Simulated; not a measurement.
# T-CdI2: band edges from 1 to 3 sheets (PBEsol)

How do the band edges of T-CdI2 move as sheets are stacked?

All values are computed: unnamed code, PBEsol, plane waves, scalar-relativistic unless marked; slabs or sheets with vacuum, the vacuum level from the planar mean of the electrostatic potential.

| sheets | ionisation potential (eV) | affinity (eV) | gap (eV) | gap on the path |
| --- | --- | --- | --- | --- |
| 1 | 6.35 | 3.84 | 2.51 | indirect, from a point between Γ and M to M |
| 2 | 6.29 | 3.88 | 2.41 | indirect, from a point between Γ and M to M |
| 3 | 6.21 | 3.89 | 2.32 | indirect, from a point between K and Γ to a point between Γ and M |

From 1 to 3 sheets the gap goes from 2.51 to 2.32 eV: the valence top moves up by 0.14 eV and the conduction bottom down by 0.05 eV. Most of the change is in the valence band. Levels whose orbitals reach out of the sheet split into bonding and antibonding partners across the gap between sheets, and the partner nearer the gap forms the new edge.

Kohn–Sham gaps are too small, and the added screening by further sheets, which shifts true quasiparticle edges, is missing.

Wall times in the study that this comes from, which may hold more runs than are used here (CdI2, k-mesh 6×6×1, cutoff 420 eV), on shared hosts:

| run | level | atoms | hardware | wall time |
| --- | --- | --- | --- | --- |
| relaxation of atoms | PBEsol+D3(BJ) | 3 | 4 threads of Intel Xeon Platinum 8488C (Sapphire Rapids) | 3.2 s |
| SCF, states at listed k-points, fields at the nuclei and DOS | PBEsol | 3 | 4 threads of Intel Xeon Platinum 8488C (Sapphire Rapids) | 6.2 s |
| relaxation of atoms | PBEsol+D3(BJ) | 6 | 4 threads of Arm Neoverse V1 | 11 s |
| SCF, states at listed k-points, fields at the nuclei and DOS | PBEsol | 6 | 4 threads of Arm Neoverse V1 | 22 s |
| relaxation of atoms | PBEsol+D3(BJ) | 9 | 4 threads of Intel Xeon Platinum 8259CL at 2.50GHz (Skylake/Cascade Lake) | 23 s |
| SCF, states at listed k-points, fields at the nuclei and DOS | PBEsol | 9 | 4 threads of Intel Xeon Platinum 8259CL at 2.50GHz (Skylake/Cascade Lake) | 31 s |
